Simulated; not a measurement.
## Charge state 0 of I_P in BP (F-43m)

Wanted: the geometry of I_P at charge 0 in BP (F-43m), and the states that it brings. We take a cell of 54 host atoms with 1 P taken out and 1 I put in.

Program: an electronic-structure code. Level of theory: plane-wave PAW DFT, r2SCAN; relaxation and single points of a defect supercell. Results are calculated unless marked as measured.

### 1. Starting point

The cell holds 54 atoms: 27 B, 26 P and 1 I. Its edges and angles: a = 9.623 Å, b = 9.623 Å, c = 9.623 Å, α = 60.0°, β = 60.0°, γ = 60.0°. It derives from BP (space group F-43m). Nearest the centre at fractional (0.250, 0.583, 0.583): I10 at 0.00 Å, B35 at 1.96 Å, B29 at 1.96 Å, B17 at 1.96 Å, B33 at 1.96 Å, P28 at 3.21 Å, P14 at 3.21 Å, P6 at 3.21 Å.

The host's dielectric constants go in as inputs: 9.31 for the electrons alone, 9.42 with the ions, computed on the host (DFPT, PBEsol, on the r2SCAN cell), and a cell off the functional's own equilibrium shifts the ionic part.

The cell's shortest repeat is 9.6 Å.

### 2. Geometry, r2SCAN

Random displacements of about 0.05 Å break the site symmetry at the start, so that the relaxation can reach a distorted minimum if there is one. Forces are taken on a 2×2×2 shifted mesh.

q0.relax/input.yaml

```yaml
crystal:
  lattice:
    - [0.0, 6.80455623, 6.80455623]
    - [6.80455623, 0.0, 6.80455623]
    - [6.80455623, 6.80455623, 0.0]
  atoms:
    - { symbol: B, position: [0.0, 0.0, 0.0] }
    - { symbol: P, position: [0.25, 0.25, 0.25] }
    - { symbol: B, position: [0.0, 0.0, 0.33333333] }
    - { symbol: P, position: [0.25, 0.25, 0.58333333] }
    - { symbol: B, position: [0.0, 0.0, 0.66666667] }
    - { symbol: P, position: [0.25, 0.25, 0.91666667] }
    - { symbol: B, position: [0.0, 0.33333333, 0.0] }
    - { symbol: P, position: [0.25, 0.58333333, 0.25] }
    - { symbol: B, position: [0.0, 0.33333333, 0.33333333] }
    - { symbol: I, position: [0.25, 0.58333333, 0.58333333] }
    - { symbol: B, position: [0.0, 0.33333333, 0.66666667] }
    - { symbol: P, position: [0.25, 0.58333333, 0.91666667] }
    - { symbol: B, position: [0.0, 0.66666667, 0.0] }
    - { symbol: P, position: [0.25, 0.91666667, 0.25] }
    - { symbol: B, position: [0.0, 0.66666667, 0.33333333] }
    - { symbol: P, position: [0.25, 0.91666667, 0.58333333] }
    - { symbol: B, position: [0.0, 0.66666667, 0.66666667] }
    - { symbol: P, position: [0.25, 0.91666667, 0.91666667] }
    - { symbol: B, position: [0.33333333, 0.0, 0.0] }
    - { symbol: P, position: [0.58333333, 0.25, 0.25] }
    - { symbol: B, position: [0.33333333, 0.0, 0.33333333] }
    - { symbol: P, position: [0.58333333, 0.25, 0.58333333] }
    - { symbol: B, position: [0.33333333, 0.0, 0.66666667] }
    - { symbol: P, position: [0.58333333, 0.25, 0.91666667] }
    - { symbol: B, position: [0.33333333, 0.33333333, 0.0] }
    - { symbol: P, position: [0.58333333, 0.58333333, 0.25] }
    - { symbol: B, position: [0.33333333, 0.33333333, 0.33333333] }
    - { symbol: P, position: [0.58333333, 0.58333333, 0.58333333] }
    - { symbol: B, position: [0.33333333, 0.33333333, 0.66666667] }
    - { symbol: P, position: [0.58333333, 0.58333333, 0.91666667] }
    - { symbol: B, position: [0.33333333, 0.66666667, 0.0] }
    - { symbol: P, position: [0.58333333, 0.91666667, 0.25] }
    - { symbol: B, position: [0.33333333, 0.66666667, 0.33333333] }
    - { symbol: P, position: [0.58333333, 0.91666667, 0.58333333] }
    - { symbol: B, position: [0.33333333, 0.66666667, 0.66666667] }
    - { symbol: P, position: [0.58333333, 0.91666667, 0.91666667] }
    - { symbol: B, position: [0.66666667, 0.0, 0.0] }
    - { symbol: P, position: [0.91666667, 0.25, 0.25] }
    - { symbol: B, position: [0.66666667, 0.0, 0.33333333] }
    - { symbol: P, position: [0.91666667, 0.25, 0.58333333] }
    - { symbol: B, position: [0.66666667, 0.0, 0.66666667] }
    - { symbol: P, position: [0.91666667, 0.25, 0.91666667] }
    - { symbol: B, position: [0.66666667, 0.33333333, 0.0] }
    - { symbol: P, position: [0.91666667, 0.58333333, 0.25] }
    - { symbol: B, position: [0.66666667, 0.33333333, 0.33333333] }
    - { symbol: P, position: [0.91666667, 0.58333333, 0.58333333] }
    - { symbol: B, position: [0.66666667, 0.33333333, 0.66666667] }
    - { symbol: P, position: [0.91666667, 0.58333333, 0.91666667] }
    - { symbol: B, position: [0.66666667, 0.66666667, 0.0] }
    - { symbol: P, position: [0.91666667, 0.91666667, 0.25] }
    - { symbol: B, position: [0.66666667, 0.66666667, 0.33333333] }
    - { symbol: P, position: [0.91666667, 0.91666667, 0.58333333] }
    - { symbol: B, position: [0.66666667, 0.66666667, 0.66666667] }
    - { symbol: P, position: [0.91666667, 0.91666667, 0.91666667] }
  host:
    repeats: [3, 3, 3]
    atoms:
      - { symbol: B, position: [0.0, 0.0, 0.0] }
      - { symbol: P, position: [0.75, 0.75, 0.75] }
basis:
  ecutwfc: 500
  xc_grid: 2
hamiltonian:
  xc: r2scan
  pseudopotentials: { kind: paw, paw: { folder: soft_1 } }
kpoints:
  mp_grid: { grid: [2, 2, 2], shift: [0.5, 0.5, 0.5] }
scf:
  occupations: { method: fixed }
  max_iter: 100
output:
  forces: true
  charged_corrections:
    epsilon: 9.31
    static_epsilon: 9.42
    defect_position: [0.25, 0.583333, 0.583333]
relax:
  f_tol: 0.02
  max_steps: 80
  random_displacement: { amplitude: 0.05, seed: 5880 }
checkpoint:
  write: "../q0.relax.run"
  compress: false
  write_wavefunctions: true
  write_every: 100000
```

Run with:

```console
$ dft run input.yaml --threads 4 --pin off --max-ram 7536MiB --backend cpu --events-out ev --progress --plain --runs-dir out
```

Numbers of over 12 decimals in the logs are rounded to 6 here.

The log of the run:

```text
[... repeated set-up lines and file paths are left out, and long positions are rounded to six places ...]
Engine: dft, aarch64-unknown-linux-gnu
Pseudopotentials: kind: paw
Pseudopotential: B, paw, valence charge 3, recommended cutoff 500 eV (meta_gga), soft_1/B.paw
Pseudopotential: P, paw, valence charge 5, recommended cutoff 500 eV (meta_gga), soft_1/P.paw
Pseudopotential: I, paw, valence charge 17, recommended cutoff 500 eV (meta_gga), soft_1/I.paw
Functional definition: r2SCAN
  parameter k0 = 0.174
  parameter k1 = 0.065
  parameter a1 = 4.9479
  exchange = r2scan_x(k0 = k0, k1 = k1, a1 = a1)
  correlation = r2scan_c
Crystal: 54 atoms, lattice volume = 630.129 Å³
Basis set: ecut = 500 eV, 16049 PW (Γ), exchange–correlation on 144×144×144 points (8 copies of the dense FFT grid, shifted against one another)
Bands: 168, of which v1, the nominal top of the filled ones, is band 114 counted from 1 (113 counted from 0)
Symmetry: 1 space group operations
k-points: 4 of 8 (time reversal used)
Non-local potential: B, projectors of the file, l = 0: 2, l = 1: 2, l = 2: 1
Non-local potential: P, projectors of the file, l = 0: 2, l = 1: 2, l = 2: 1
Non-local potential: I, projectors of the file, l = 0: 2, l = 1: 2, l = 2: 2, l = 3: 1
PAW form: soft (Blöchl's): semilocal exchange-correlation on the pseudo side does not see the compensation charge
PAW frozen core: B, regenerated for the run's functional (the file was generated under x = pbe(κ = 0.804, μ = 0.219515), c = pbe(β = 0.066725))
PAW frozen core: P, regenerated for the run's functional (the file was generated under x = pbe(κ = 0.804, μ = 0.219515), c = pbe(β = 0.066725))
PAW frozen core: I, regenerated for the run's functional (the file was generated under x = pbe(κ = 0.804, μ = 0.219515), c = pbe(β = 0.066725))
PAW one-centre angular grid: B, 302 points (default); XC on 223 of its mesh's 2233 points in the sphere
PAW one-centre angular grid: P, 302 points (default); XC on 160 Gauss nodes
PAW one-centre angular grid: I, 590 points (default); XC on 160 Gauss nodes
Initial density: superposition of atomic densities (chi_scale 0.1, normalization cell, long waves kept (reshape's long-wave potential 0.24 eV rms))
Initial wavefunctions: pseudopotential atomic-orbital guess
Functional: x = r2scan, c = r2scan; τ floored in thin density (d = 2e-4 eV/Å³)
SCF iter   1: F=—  HF=-31527.722827 eV  |F-HF|=—  |Δ(HF+E_count)|=         —  Δρ=9.05e-2  dr2=8.00e1  dr2_τ=5.99e0  ethr=3.10e-3  ⟨swp⟩=5.8  Hψ=2386  notcnv=0  defer=198
preconditioner: auto → Resta (q_TF=auto, 2.303 Å⁻¹)  ε∞=4.5  [insulator: Δε(μ)=0.032 eV  Ē_g=11.754 eV  n_scr=136 (ndim 8)  ℏωp=21.8 eV  f_vac=0.000  ε∞_Penn≈4.5]
SCF iter   2: F=—  HF=-31511.075572 eV  |F-HF|=—  |Δ(HF+E_count)|=    1.66e1  Δρ=4.47e-2  dr2=1.58e1  dr2_τ=2.48e-1  ethr=3.10e-3  ⟨swp⟩=5.8  Hψ=1266  notcnv=0  defer=197
SCF iter   3: F=—  HF=-31508.781405 eV  |F-HF|=—  |Δ(HF+E_count)|=    2.29e0  Δρ=9.32e-3  dr2=6.51e-1  dr2_τ=1.85e-2  ethr=3.10e-3  ⟨swp⟩=5.8  Hψ=1024  notcnv=0  defer=203
SCF iter   4: F=—  HF=-31508.840258 eV  |F-HF|=—  |Δ(HF+E_count)|=   5.89e-2  Δρ=2.38e-3  dr2=5.99e-2  dr2_τ=3.41e-3  ethr=2.86e-4  ⟨swp⟩=4.0  Hψ=1174  notcnv=0  defer=207
SCF iter   5: F=—  HF=-31508.838262 eV  |F-HF|=—  |Δ(HF+E_count)|=   2.00e-3  Δρ=6.88e-4  dr2=5.32e-3  dr2_τ=3.40e-4  ethr=2.63e-5  ⟨swp⟩=4.0  Hψ=894  notcnv=0  defer=208
SCF iter   6: F=—  HF=-31508.838554 eV  |F-HF|=—  |Δ(HF+E_count)|=   2.93e-4  Δρ=1.71e-4  dr2=2.35e-4  dr2_τ=1.04e-5  ethr=2.33e-6  ⟨swp⟩=4.0  Hψ=1136  notcnv=0  defer=208
SCF iter   7: F=—  HF=-31508.838627 eV  |F-HF|=—  |Δ(HF+E_count)|=   7.22e-5  Δρ=5.03e-5  dr2=2.67e-5  dr2_τ=1.03e-6  ethr=1.03e-7  ⟨swp⟩=3.0  Hψ=925  notcnv=0  defer=208
SCF iter   8: F=-31508.838626 eV  HF=-31508.838628 eV  |F-HF|=2.30e-6  |Δ(HF+E_count)|=   1.37e-6  Δρ=1.41e-5  dr2=3.19e-6  dr2_τ=1.08e-7  ethr=4.39e-9  ⟨swp⟩=6.0  Hψ=2228  notcnv=0
SCF 1 converged in 8 iterations: F = -31508.838626 eV  dr2 = 3.19e-6
  greatest PAW one-centre occupation: 0.999 electrons in one spin orbital (limit 2), on the I atom at site 9 (counted from 0), in its partial waves of l = 2
relax step   1: F+E_penalty+E_count = -31508.83862577 eV  Δ(F+E_penalty+E_count) = +0.000e0 eV  max|allowed force component| = 4.007e0 eV/Å  Δτ_max = 0.0000 Å  (8 SCF iters, dr2 threshold 1.00e-5 eV, accepted)
[... the SCF cycles and remarks between the steps are left out from here to the last step ...]
relax step   2: F+E_penalty+E_count = -31511.69089820 eV  Δ(F+E_penalty+E_count) = -2.852e0 eV  max|allowed force component| = 1.313e0 eV/Å  Δτ_max = 0.1755 Å  (6 SCF iters, dr2 threshold 1.00e-4 eV, accepted)
relax step   3: F+E_penalty+E_count = -31512.23764966 eV  Δ(F+E_penalty+E_count) = -5.468e-1 eV  max|allowed force component| = 4.857e-1 eV/Å  Δτ_max = 0.1767 Å  (5 SCF iters, dr2 threshold 1.00e-4 eV, accepted)
relax step   4: F+E_penalty+E_count = -31512.23470994 eV  Δ(F+E_penalty+E_count) = +2.940e-3 eV  max|allowed force component| = 5.038e-1 eV/Å  Δτ_max = 0.1156 Å  (5 SCF iters, dr2 threshold 2.53e-5 eV, rejected (line search))
relax step   5: F+E_penalty+E_count = -31512.27329884 eV  Δ(F+E_penalty+E_count) = -3.565e-2 eV  max|allowed force component| = 4.459e-2 eV/Å  Δτ_max = 0.0561 Å  (7 SCF iters, accepted)
relax step   6: F+E_penalty+E_count = -31512.27370548 eV  Δ(F+E_penalty+E_count) = -4.066e-4 eV  max|allowed force component| = 3.936e-2 eV/Å  Δτ_max = 0.0072 Å  (5 SCF iters, accepted)
SCF iter   1: F=—  HF=-31512.274016 eV  |F-HF|=—  |Δ(HF+E_count)|=         —  Δρ=9.94e-5  dr2=1.29e-4  dr2_τ=5.28e-5  ethr=4.10e-7  ⟨swp⟩=6.0  Hψ=1356  notcnv=0  defer=208
SCF iter   2: F=—  HF=-31512.274065 eV  |F-HF|=—  |Δ(HF+E_count)|=   4.87e-5  Δρ=5.10e-5  dr2=2.20e-5  dr2_τ=3.33e-7  ethr=5.65e-8  ⟨swp⟩=2.0  Hψ=1160  notcnv=0  defer=206
SCF iter   3: F=—  HF=-31512.273850 eV  |F-HF|=—  |Δ(HF+E_count)|=   2.15e-4  Δρ=1.73e-5  dr2=1.35e-6  dr2_τ=3.93e-8  ethr=9.64e-9  ⟨swp⟩=2.0  Hψ=942  notcnv=0  defer=202
SCF iter   4: F=—  HF=-31512.273850 eV  |F-HF|=—  |Δ(HF+E_count)|=   2.14e-7  Δρ=4.26e-6  dr2=1.74e-7  dr2_τ=1.04e-8  ethr=5.91e-10  ⟨swp⟩=3.0  Hψ=946  notcnv=0  defer=202
SCF iter   5: F=-31512.273850 eV  HF=-31512.273850 eV  |F-HF|=2.84e-9  |Δ(HF+E_count)|=  3.86e-10  Δρ=1.23e-6  dr2=8.87e-9  dr2_τ=2.54e-10  ethr=4.39e-11  ⟨swp⟩=5.0  Hψ=2109  notcnv=0
SCF 7 converged in 5 iterations: F = -31512.273850 eV  dr2 = 8.87e-9
relax step   7: F+E_penalty+E_count = -31512.27385020 eV  Δ(F+E_penalty+E_count) = -1.447e-4 eV  max|allowed force component| = 3.649e-3 eV/Å  Δτ_max = 0.0036 Å  (5 SCF iters, accepted)
NSCF: frozen V_eff on 4 k-points
the band table was solved once a step of the walk had ended and its energy, with any forces and stress, was formed, with the checks that follow a solve (4055 applications of the Hamiltonian). They found nothing against the state; [...]
iter 1 solved again at ethr=3.89e-12 eV; its pass at ethr=3.10e-3 eV (dr2=8.88e-9 eV) is discarded
SCF iter   1: F=—  HF=-31512.273850 eV  |F-HF|=—  |Δ(HF+E_count)|=         —  Δρ=1.23e-6  dr2=8.88e-9  dr2_τ=2.54e-10  ethr=3.89e-12  ⟨swp⟩=1.0  Hψ=1880  notcnv=0
SCF iter   2: F=-31512.273850 eV  HF=-31512.273850 eV  |F-HF|=1.29e-9  |Δ(HF+E_count)|=   2.95e-9  Δρ=7.88e-7  dr2=3.42e-9  dr2_τ=5.31e-11  ethr=3.89e-12  ⟨swp⟩=3.2  Hψ=1581  notcnv=0
SCF 8 converged in 2 iterations: F = -31512.273850 eV  dr2 = 3.42e-9
NSCF: frozen V_eff on 4 k-points
the band table was solved once a step of the walk had ended and its energy, with any forces and stress, was formed, with the checks that follow a solve (2511 applications of the Hamiltonian). They found nothing against the state; [...]
SCF converged after 2 iterations
Free energy (F): -31512.273850 eV
Harris-Foulkes:  -31512.273850 eV  (|F-HF|=1.29e-9)
Internal energy: -31512.273850 eV  (E = F + TS)
E sigma→0 (E₀):  -31512.273850 eV
Fermi energy:    11.043485 eV
--- Per-component energies (eV) ---
  E_band       = 199.986718
  E_kinetic    = 3365.475794
  E_local      = -3959.433995  (includes V_loc(G=0)·N_el)
  E_nonlocal   = 1135.437013
  E_hartree    = 1566.274842
  E_xc         = -2780.101055
  E_vxc        = -3005.643997  (∫ρ·V_xc dr)
  E_paw        = -21669.907064  (= ΣΔE_a)
  E_vpaw       = -606.102058  (= ΣTr[D̂ρ^β])
  E_aug_tail   = -0.000666  (compensation charges beyond the density's cutoff)
  E_vtau       = 137.704937  (kinetic-family band-sum trace: ∫τ·v_τ [+ j·A + Jᵃ·Aᵃ] dr)
  E_ewald      = -9167.231973
  E_core_change = -2.786748  (= ΣΔE_core)
  E_smearing   = -0.000000  (= −TS)
  E_closure    = -0.000000  (closes the sum)
  Σ components = -31512.273850   (vs F -31512.273850, Δ=0.00e0)
--- Forces (eV/Å), atoms counted from 1 ---
  atom   1  B      0.00028500     0.00003532    -0.00004883
  atom   2  P      0.00079733    -0.00006648     0.00056348
  [... 5 atoms left out ...]
  atom   8  P     -0.00145727    -0.00182182    -0.00036393
  [... 1 atom left out ...]
  atom  10  I     -0.00257948    -0.00152747     0.00233316
  [... 3 atoms left out ...]
  atom  14  P     -0.00088459    -0.00071367     0.00025355
  [... 1 atom left out ...]
  atom  16  P      0.00106447    -0.00062681     0.00076755
  atom  17  B      0.00332936    -0.00112413    -0.00046223
  [... 4 atoms left out ...]
  atom  22  P      0.00096210    -0.00113987    -0.00139931
  [... 3 atoms left out ...]
  atom  26  P     -0.00076186    -0.00093462     0.00069012
  [... 2 atoms left out ...]
  atom  29  B     -0.00007446     0.00267672     0.00054341
  [... 3 atoms left out ...]
  atom  33  B      0.00363310     0.00342223    -0.00229671
  [... 1 atom left out ...]
  atom  35  B     -0.00099927    -0.00083591    -0.00088692
  [... 19 atoms left out ...]
  max |Σ_I F_I| component: 1.56e-3 eV/Å
--- Band table (eV) ---
  k-point 0: bands = ["-38.9002", "-38.9000", "-38.8766", "-38.8763", [... 160 left out ...] "15.8965", "16.0947", "16.0949", "16.9912"]
  k-point 1: bands = ["-38.9002", "-38.9000", "-38.8766", "-38.8763", [... 160 left out ...] "15.9340", "16.0073", "16.0642", "16.1681"]
  [... further k-points left out ...]
--- Relaxed structure (7 steps of the walk, 6 accepted, 0 SCFs on fresh bases) ---
  F+E_penalty+E_count = -31512.27385020 eV   max|allowed force component| = 3.649e-3 eV/Å
  atoms:
    - { symbol: B, position: [-0.000293, 7.486049793021508e-5, 0.000421] }
    - { symbol: P, position: [0.250085, 0.250151, 0.250500] }
    [... 5 atoms left out ...]
    - { symbol: P, position: [0.250259, 0.583415, 0.245480] }
    [... 1 atom left out ...]
    - { symbol: I, position: [0.246703, 0.579863, 0.580217] }
    [... 3 atoms left out ...]
    - { symbol: P, position: [0.249806, 0.921644, 0.245695] }
    [... 1 atom left out ...]
    - { symbol: P, position: [0.248701, 0.919993, 0.582199] }
    - { symbol: B, position: [-0.040225, 0.681876, 0.682243] }
    [... 4 atoms left out ...]
    - { symbol: P, position: [0.588482, 0.245345, 0.583316] }
    [... 3 atoms left out ...]
    - { symbol: P, position: [0.588484, 0.582964, 0.245696] }
    [... 2 atoms left out ...]
    - { symbol: B, position: [0.348728, 0.292905, 0.682254] }
    [... 3 atoms left out ...]
    - { symbol: B, position: [0.348783, 0.681943, 0.293136] }
    [... 1 atom left out ...]
    - { symbol: B, position: [0.341552, 0.674707, 0.675054] }
    [... 19 atoms left out ...]
```

Run time: 3.5 min. Hardware: 4 threads of Arm Neoverse V1, shared host; peak memory 3.1 GiB.

The steps of the relaxation:

| step | energy less that of the first step (eV) | largest force component (eV/Å) |
| --- | --- | --- |
| 1 | 0.0000 | 4.0073 |
| 2 | -2.8523 | 1.3132 |
| 3 | -3.3990 | 0.4857 |
| 4 | -3.3961 | 0.5038 |
| 5 | -3.4347 | 0.0446 |
| 6 | -3.4351 | 0.0394 |
| 7 | -3.4352 | 0.0036 |

Relaxation step 4 was tried and not accepted.

The atoms that moved most (Å, from the sites as typed, ahead of the random displacement, the mean shift of all atoms taken out):

| atom | dx | dy | dz | length |
| --- | --- | --- | --- | --- |
| B33 | -0.168 | -0.168 | 0.211 | 0.318 |
| B29 | -0.168 | 0.211 | -0.168 | 0.318 |
| B17 | 0.211 | -0.168 | -0.168 | 0.317 |
| B35 | 0.113 | 0.113 | 0.113 | 0.196 |
| I10 | -0.044 | -0.044 | -0.044 | 0.076 |
| P6 | 0.006 | 0.035 | -0.031 | 0.047 |
| P48 | 0.035 | 0.006 | -0.031 | 0.047 |
| P14 | 0.006 | -0.031 | 0.035 | 0.047 |

The largest force component ends at 0.0036 eV/Å, within the tolerance of 0.02 eV/Å. The energy fell by 3.44 eV, counted from the randomly displaced start.

Neighbours of I10 at the end:

| atom | distance (Å) |
| --- | --- |
| B35 | 2.236 |
| B17 | 2.257 |
| B29 | 2.257 |
| B33 | 2.258 |
| P4 | 3.187 |
| P46 | 3.187 |
| P8 | 3.187 |
| P52 | 3.255 |
| P48 | 3.255 |
| P6 | 3.255 |
| P22 | 3.255 |
| P26 | 3.255 |
| P14 | 3.255 |
| P12 | 3.292 |
| P16 | 3.292 |
| P28 | 3.292 |

[end of part 1 of 2]

[Logs are printed without paths, hosts, clocks, repeated set-up lines and the standing remarks that a program may print on its own settings, such as how far it seeks lower states.]

[Hosts, paths, dates, database ids (printed as entryN), source tags and the programs' standing remarks are cut or masked in the printed files.]

[A defect's name tells the site on which it was built; relaxed atoms can leave that site.]

[For some hosts the program warned that the k-mesh of the response run may be too coarse for force constants and the static dielectric constant; such warnings are not shown here.]
